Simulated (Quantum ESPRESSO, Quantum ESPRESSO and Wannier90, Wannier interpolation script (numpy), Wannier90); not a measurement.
# Strain and the Hall conductivities of Cr

How sensitive is the Hall response of Cr to the lattice?

Main program and level: Quantum ESPRESSO and Wannier90; PBE, plane waves, spinors with spin–orbit coupling; Wannier interpolation.

### 1. The structure

Symmetry: Im-3m, No. 229, cubic system. The conventional cell has a = 2.884 Å, b = 2.884 Å, c = 2.884 Å, α = 90.00°, β = 90.00°, γ = 90.00°. Cr has 8 Cr at 2.50 Å nearest.

The cell is taken from the Crystallography Open Database. 

### 2. Self-consistent run, Quantum ESPRESSO

Without spin–orbit coupling the anomalous Hall conductivity of a collinear magnet vanishes, so the run uses two-component states. It also sets the energy scale for the windows of the Wannier step. With the coupling on, the direction of the moments lowers the symmetry and decides which components may be finite.

Starting order: parallel moments, majority spin along (0.00, 0.00, 1.00).

File scf.in:

```
&control
  calculation = 'scf', prefix = 'w', outdir = './tmp', pseudo_dir = './pseudo'
/
&system
  ibrav = 0, nat = 1, ntyp = 1
  ecutwfc = 80
  occupations = 'smearing', smearing = 'fd', degauss = 0.003675
  nbnd = 29
  noncolin = .true., lspinorb = .true.
  starting_magnetization(1) = 0.268, angle1(1) = 0.0000, angle2(1) = 0.0000
/
&electrons
  conv_thr = 1e-09, mixing_beta = 0.4, mixing_mode = 'plain', electron_maxstep = 100
/
CELL_PARAMETERS angstrom
 -1.44195000 1.44195000 1.44195000
 1.44195000 -1.44195000 1.44195000
 1.44195000 1.44195000 -1.44195000
ATOMIC_SPECIES
 Cr 1.0 Cr.upf
ATOMIC_POSITIONS crystal
 Cr 0.00000000 0.00000000 0.00000000
K_POINTS automatic
 10 10 10 0 0 0
```

Run with:

```console
> OMP_NUM_THREADS=1 mpirun -n 4 pw.x -nk 4 -in scf.in > scf.out
```

The log of the run:

```text
[excerpt: banner, timings and solver notes left out]
Program PWSCF v.7.5 starts
     bravais-lattice index     =            0
     lattice parameter (alat)  =       4.7196  a.u.
     unit-cell volume          =      80.9296 (a.u.)^3
     number of atoms/cell      =            1
     number of atomic types    =            1
     number of electrons       =        14.00
     number of Kohn-Sham states=           29
[...]
Called by *egterg:
     Called by h_psi:
                                        0.00s GPU  (    1154 calls)
     General routines
     Parallel routines
=------------------------------------------------------------------------------=
   JOB DONE.
=------------------------------------------------------------------------------=
=------------------------------------------------------------------------------=
   JOB DONE.
=------------------------------------------------------------------------------=
[key lines of the parts left out:]
total magnetization       =     0.00     0.00     0.00 Bohr mag/cell
!    total energy              =    -177.98216817 Ry
the Fermi energy is    18.8650 ev
convergence has been achieved in  14 iterations
```

Run time: 30 s. Hardware: 4 MPI ranks of Arm Neoverse V2, shared host.

Read from the output:

| Quantity | Value |
| --- | --- |
| Fermi energy | 18.86 eV |
| magnetization | 0, 0, 0 μB |
| absolute magnetization | 0 μB |

The moments are lost.

### 3. States on the Wannier mesh

This interface needs every point of a uniform mesh, without symmetry, and many empty states for the outer window.

File nscf.in:

```
&control
  calculation = 'nscf', prefix = 'w', outdir = './tmp', pseudo_dir = './pseudo', verbosity = 'low'
/
&system
  ibrav = 0, nat = 1, ntyp = 1
  ecutwfc = 80
  occupations = 'smearing', smearing = 'fd', degauss = 0.003675
  nbnd = 46
  noncolin = .true., lspinorb = .true.
  starting_magnetization(1) = 0.268, angle1(1) = 0.0000, angle2(1) = 0.0000
  nosym = .true., noinv = .true.
/
&electrons
  conv_thr = 1e-09, mixing_beta = 0.4, mixing_mode = 'plain', electron_maxstep = 100, diago_full_acc = .true.
/
CELL_PARAMETERS angstrom
 -1.44195000 1.44195000 1.44195000
 1.44195000 -1.44195000 1.44195000
 1.44195000 1.44195000 -1.44195000
ATOMIC_SPECIES
 Cr 1.0 Cr.upf
ATOMIC_POSITIONS crystal
 Cr 0.00000000 0.00000000 0.00000000
K_POINTS crystal
343
 0.0000000000 0.0000000000 0.0000000000 0.00291545
 0.0000000000 0.0000000000 0.1428571429 0.00291545
 0.0000000000 0.0000000000 0.2857142857 0.00291545
 ... (the rest of the uniform mesh)
```

Run with:

```console
> OMP_NUM_THREADS=1 mpirun -n 4 pw.x -nk 4 -in nscf.in > nscf.out
```

The log of the run:

```text
[excerpt: banner, timings and solver notes left out]
[banner, memory and clock lines left out]
     bravais-lattice index     =            0
     lattice parameter (alat)  =       4.7196  a.u.
     unit-cell volume          =      80.9296 (a.u.)^3
     number of atoms/cell      =            1
     number of atomic types    =            1
     number of electrons       =        14.00
     number of Kohn-Sham states=           46
     kinetic-energy cutoff     =      80.0000  Ry
     charge density cutoff     =     320.0000  Ry
[...]
new r_m :   0.4125 (alat units)  1.9469 (a.u.) for type    1
     The potential is recalculated from file :
     ./tmp/w.save/charge-density
     Starting wfcs are   20 randomized atomic wfcs +   26 random wfcs
     Band Structure Calculation
     End of band structure calculation
     Number of k-points >= 100: set verbosity='high' to print the bands.
     the Fermi energy is    18.8689 ev
     (compare with:    18.8650 eV, computed in scf)
     XML data file, pseudopotentials, collected wavefunctions
                                        0.00s GPU  (    2566 calls)
                                        0.00s GPU  (    2566 calls)
```

It took 84 s on 4 MPI ranks; 5.6 min of CPU time.

### 4. Overlaps, projections and spin matrices

Overlaps between neighbouring points give spreads and the position operator; the spin matrices serve the spin current.

File pw2wan.in:

```
&inputpp
  outdir = './tmp', prefix = 'w', seedname = 'w'
  write_mmn = .true., write_amn = .true., write_spn = .true., spn_formatted = .true.
/
```

Run with:

```console
> OMP_NUM_THREADS=1 mpirun -n 4 pw2wannier90.x -in pw2wan.in > pw2wannier90.out
```

The log of the run:

```text
[excerpt: banner, timings and solver notes left out]
[banner, memory and clock lines left out]
     Reading nscf_save data
     ./tmp/w.save/
     IMPORTANT: XC functional enforced from input :
     Exchange-correlation= PBE
                           (   1   4   3   4   0   0   0)
     Any further DFT definition will be discarded
     Please, verify this is what you really want
     Reading collected, re-writing distributed wavefunctions
      Spin CASE ( non-collinear )
  Wannier mode is: standalone
  -----------------
  *** Reading nnkp
  -----------------
[...]
0.000000    0.000000    0.000000  0  1  1    1.000000
    0.000000    0.000000    0.000000  1  1  1    1.000000
[... cut ...]
  AMN calculated
  ---------------
  *** Compute  M
  ---------------
  Number of local k points =      343
     341     342     343
  MMN calculated
  ------------------
  *** Compute  Spin
  ------------------
  Number of local k points =      343
     341     342     343
  SPIN calculated
  *** Orbital terms are not computed
  *** SHC terms are not computed
  ----------------
  *** Write bands
  ----------------
  *** Plot info is not printed
  *** Parity info is not printed
  ------------
  *** Stop pp
  ------------
     Internal routines:
     Internal routines:
```

It took 30 s on 4 MPI ranks; 2 min of CPU time.

### 5. Wannier90

The subspace is chosen for smoothness across the zone with the frozen states kept; with no localisation steps the functions are the projections of the trial orbitals on that subspace.

File w.win:

```
num_wann = 18
num_bands = 38
exclude_bands = 1-8
dis_win_max = 69.5
dis_froz_max = 21.86
dis_num_iter = 40
dis_conv_tol = 1e-7
dis_mix_ratio = 0.8
num_iter = 0
conv_tol = 1e-6
conv_window = 4
num_print_cycles = 50
guiding_centres = true
spinors = true
spn_formatted = true
write_u_matrices = true
begin projections
f=0.000000,0.000000,0.000000:s;p;d
end projections
begin unit_cell_cart
ang
 -1.44195000 1.44195000 1.44195000
 1.44195000 -1.44195000 1.44195000
 1.44195000 1.44195000 -1.44195000
end unit_cell_cart
begin atoms_frac
Cr 0.00000000 0.00000000 0.00000000
end atoms_frac
mp_grid = 7 7 7
begin kpoints
 0.0000000000 0.0000000000 0.0000000000
 0.0000000000 0.0000000000 0.1428571429
 0.0000000000 0.0000000000 0.2857142857
 ... (the rest of the uniform mesh)
end kpoints
```

Run with:

```console
> OMP_NUM_THREADS=1 mpirun -n 4 wannier90.x w > wannier90.out
```

The log of the run:

```text
[excerpt: banners, tables of k-points and intermediate centres left out]
                                    SYSTEM
                                    ------
                              Lattice Vectors (Ang)
                    a_1    -1.441950   1.441950   1.441950
                    a_2     1.441950  -1.441950   1.441950
                    a_3     1.441950   1.441950  -1.441950
                   Unit Cell Volume:      11.99252  (Ang^3)
                        Reciprocal-Space Vectors (Ang^-1)
                    b_1    -0.000000   2.178711   2.178711
[...]
 All done: wannier90 exiting
```

Wannier90's subspace iteration was stopped at its cap, which is common practice; the check of the interpolation is the first test of the model.

Read from the output:

```
gauge-invariant spread : 11.16 Å²
diagonal spread        : 9.66e-6 Å²
off-diagonal spread    : 8.685 Å²
total spread           : 19.85 Å²
```

Interpolated by postw90 (geninterp) along a path through the zone, the model misses the run's bands near the Fermi energy by 5.6 meV r.m.s. (37 meV at most).

### 6. Berry-phase sums

Now the model is summed over the zone. Several meshes show the convergence; the finer ones use the symmetry of the state to skip equivalent points.

A script takes Wannier90's subspace and gauge as they are, with no iterations of its own, and reads the exact spin matrices. Pairs of states closer than 0.02 eV are damped in the spin and orbital sums (the key broadening serves the optics alone). Meshes are rounded to multiples of the Wannier mesh, and the results are averaged over the point group, which imposes its zeros and equalities. Vectors are given as (σ_yz, σ_zx, σ_xy). The axis is that of the majority spin, which the programs print as a positive magnetization (up less down electrons); the magnetic moment of electrons points against their spin, so papers that count along it give the other sign.

File berry.in:

```
seed = w
model = wannier90
reduce_mesh = true
fermi_energy = 18.86498
temperature = 300
threads = 4
electrons = 6
meshes = 49 49 49  105 105 105  154 154 154
outer_window = 10.82 69.5
frozen_window = 10.82 21.86
broadening = 0.1
```

Run with:

```console
> python berry.py berry.in
```

The log of the run:

```text
Wannier interpolation of Berry-phase quantities

 bands 38, functions 18, k-points 343 (7 7 7), neighbours 12
 states in the outer window: 30 to 36; frozen: 10 to 12
 subspace: Omega_I = 11.1648 A^2 [...]; least singular value of the projections 1.70e-01; [...]; share on the trial orbitals 0.9933
 total spread 19.8494 A^2
   n      centre (A)                     spread (A^2)
   1    0.0000    0.0000    0.0000     1.7547
   2    0.0000    0.0000    0.0000     1.7547
   3    0.0000    0.0000    0.0000     1.6968
   4    0.0000    0.0000    0.0000     1.6968
   5    0.0000    0.0000    0.0000     1.6968
   6    0.0000    0.0000    0.0000     1.6968
[...]
sums are averaged over 96 operations of the point group (48 with time reversal)
 Fermi level of the model for 6 electrons at 300 K: 18.8330 eV (-32 meV from the typed one)
 model ready after 5 s

 anomalous Hall conductivity at the Fermi level (S/cm)
   mesh            T = 0: yz          zx          xy    |  T: yz          zx          xy       seconds   points summed
   49   49   49          0.0         0.0         0.0  |         0.0         0.0         0.0      14.8    117649
  105  105  105          0.0         0.0         0.0  |         0.0         0.0         0.0       5.3     41160
  154  154  154          0.0         0.0         0.0  |         0.0         0.0         0.0      14.4    112504
 mesh 49 49 49: spin Hall z:xy x:yz y:zx    -161.5    -161.5    -161.5; orbital    4674.6    4674.6    4674.6; Nernst   0.000   0.000   0.000
 mesh 105 105 105: spin Hall z:xy x:yz y:zx    -160.3    -160.3    -160.3; orbital    4675.7    4675.7    4675.7; Nernst   0.000   0.000   0.000
 mesh 154 154 154: spin Hall z:xy x:yz y:zx    -160.3    -160.3    -160.3; orbital    4675.3    4675.3    4675.3; Nernst   0.000   0.000   0.000
 largest part removed by the averaging on the shifted mesh 49 49 49 (noise of model and mesh): ahc 0, shc 8, ohc 7

 at the Fermi level, T = 300 K: states below 6.000, density of states 0.688 /eV a cell
[...]
plasma energies xx yy zz (eV):    6.646    6.646    6.646
[...]
spin Hall conductivity ((hbar/e) S/cm); rows current, columns field
   x         0.0        0.0        0.0
             0.0        0.0     -160.3
             0.0      160.3        0.0
   y         0.0        0.0      160.3
             0.0        0.0        0.0
          -160.3        0.0        0.0
   z         0.0     -160.3        0.0
           160.3        0.0        0.0
             0.0        0.0        0.0
 orbital (atom-centred) Hall conductivity ((hbar/e) S/cm); rows current, columns field
   x         0.0        0.0        0.0
             0.0        0.0     4675.3
             0.0    -4675.3        0.0
   y         0.0        0.0    -4675.3
             0.0        0.0        0.0
          4675.3        0.0        0.0
   z         0.0     4675.3        0.0
         -4675.3        0.0        0.0
             0.0        0.0        0.0
[...]
done after 40 s
```

Wall time 40 s (4 threads); peak memory 0.5 GiB.

Counting electrons on the dense mesh moves the Fermi energy by -32 meV from the typed one; the mesh and smearing of the self-consistent run and the miss of the model all enter. All sums of the script use the moved value.

The model follows the run's bands within 1.5 eV of the Fermi energy to 5.6 meV r.m.s. and 37 meV at worst, inside the 50 and 400 meV that were set as limits.

On the meshes from coarse to fine the spin Hall component z:xy at 300 K reads -162, -160 and -160 (hbar/e) S/cm. The last step changes it by under 1 %, so at the Fermi energy the sum has settled for this model.

T = 300 K, mesh [154, 154, 154]. The spin Hall conductivity, z:xy = x:yz = y:zx by shift of the Fermi energy, zero at the neutral filling:

shift of the Fermi energy (eV), spin Hall conductivity, z:xy = x:yz = y:zx ((hbar/e) S/cm) and a bar from the least value:
```
    -1.50       -298 
    -1.40       -140 #######
    -1.35       -106 ########
    -1.25        -72 ##########
    -1.20        -66 ##########
    -1.10        -72 ##########
    -1.00       -129 #######
    -0.95       -197 ####
    -0.85       -223 ###
    -0.75       -214 ####
    -0.70       -242 ##
    -0.60       -247 ##
    -0.55       -237 ###
    -0.45       -220 ###
    -0.35       -206 ####
    -0.30       -201 ####
    -0.20       -185 #####
    -0.10       -170 ######
    -0.05       -165 ######
     0.00       -160 ######
     0.05       -156 ######
     0.10       -152 ######
     0.20       -146 #######
     0.30       -138 #######
     0.35       -133 #######
     0.45       -126 #######
     0.55       -118 ########
     0.60       -114 ########
     0.70       -102 ########
     0.75        -96 #########
     0.85        -94 #########
     0.95         56 ###############
     1.00        165 ####################
     1.10        212 ######################
     1.20        365 #############################
     1.25        398 ##############################
     1.35        134 ###################
     1.40         60 ###############
     1.50         75 ################
```

### 7. The state with spin–orbit coupling, Quantum ESPRESSO

The cell is changed (axial strain +0.020, counted from the unstrained cell), and the chain is run anew.

Starting order: parallel moments, majority spin along (0.00, 0.00, 1.00).

The cell differs from the one that the last finished run ended in (α 109.5 → 110.3°, β 109.5 → 110.3°, γ 109.5 → 107.9°).

scf.in: that of step 2 with these lines changed.

```diff
@@ -15,5 +15,5 @@
 CELL_PARAMETERS angstrom
- -1.44195000 1.44195000 1.44195000
- 1.44195000 -1.44195000 1.44195000
- 1.44195000 1.44195000 -1.44195000
+ -1.42774325 1.42774325 1.47078900
+ 1.42774325 -1.42774325 1.47078900
+ 1.42774325 1.42774325 -1.47078900
 ATOMIC_SPECIES
```

Run with:

```console
> OMP_NUM_THREADS=1 mpirun -n 4 pw.x -nk 4 -in scf.in > scf.out
```

The log of the run:

```text
[excerpt: banner, timings and solver notes left out]
[banner, memory and clock lines left out]
     bravais-lattice index     =            0
     lattice parameter (alat)  =       4.7206  a.u.
     unit-cell volume          =      80.9296 (a.u.)^3
     number of atoms/cell      =            1
     number of atomic types    =            1
     number of electrons       =        14.00
[...]
xc contribution           =     -26.32130017 Ry
     ewald contribution        =    -130.88232348 Ry
     total magnetization       =    -0.00    -0.00     0.00 Bohr mag/cell
     absolute magnetization    =     0.00 Bohr mag/cell
     convergence has been achieved in  14 iterations
     XML data file, charge density, pseudopotentials, collected wavefunctions
                                        0.00s GPU  (    1158 calls)
                                        0.00s GPU  (    1158 calls)
[key lines of the parts left out:]
!    total energy              =    -177.98164353 Ry
the Fermi energy is    18.8681 ev
```

The job ended after 31 s (4 MPI ranks).

This step gave:

| Property | Result |
| --- | --- |
| Fermi energy | 18.87 eV |
| magnetization | 0, 0, 0 μB |
| absolute magnetization | 0 μB |

The moments are lost.

### 8. Wannier90

Wannier90 is run for this member, with no localisation steps.

w.win: that of step 5 with these lines changed.

```diff
@@ -3,4 +3,4 @@
 exclude_bands = 1-8
-dis_win_max = 69.5
-dis_froz_max = 21.86
+dis_win_max = 69.38
+dis_froz_max = 21.87
 dis_num_iter = 40
@@ -21,5 +21,5 @@
 ang
- -1.44195000 1.44195000 1.44195000
- 1.44195000 -1.44195000 1.44195000
- 1.44195000 1.44195000 -1.44195000
+ -1.42774325 1.42774325 1.47078900
+ 1.42774325 -1.42774325 1.47078900
+ 1.42774325 1.42774325 -1.47078900
 end unit_cell_cart
```

Run with:

```console
> OMP_NUM_THREADS=1 mpirun -n 4 wannier90.x w > wannier90.out
```

The log of the run:

```text
[excerpt: banners, tables of k-points and intermediate centres left out]
                                    SYSTEM
                                    ------
                              Lattice Vectors (Ang)
                    a_1    -1.427743   1.427743   1.470789
                    a_2     1.427743  -1.427743   1.470789
                    a_3     1.427743   1.427743  -1.470789
                   Unit Cell Volume:      11.99252  (Ang^3)
                        Reciprocal-Space Vectors (Ang^-1)
                    b_1    -0.000000   2.200390   2.135991
[...]
 All done: wannier90 exiting
```

Wannier90's subspace iteration was stopped at its cap, which is common practice; the check of the interpolation is the first test of the model.

Numbers from this step:

```
gauge-invariant spread : 11.18 Å²
diagonal spread        : 7.78e-6 Å²
off-diagonal spread    : 8.698 Å²
total spread           : 19.88 Å²
```

Interpolated by postw90 (geninterp) along a path through the zone, the model misses the run's bands near the Fermi energy by 9.9 meV r.m.s. (68 meV at most).

[end of part 1 of 2]

[Logs and program files are shortened in this print: banners, set-up blocks, solver, clock and traceback lines can be left out without a mark of their own.]

[Logs are printed without paths, hosts, clocks, repeated set-up lines and the standing remarks that a program may print on its own settings, such as how far it seeks lower states.]

[Hosts, paths, dates, database ids (printed as entryN), source tags and the programs' standing remarks are cut or masked in the printed files.]

[Where a cell is said to come from a database of computed structures, the database is the Materials Project.]

[Lattice constants of own cells that a recipe calls measured were typed without a cited source.]
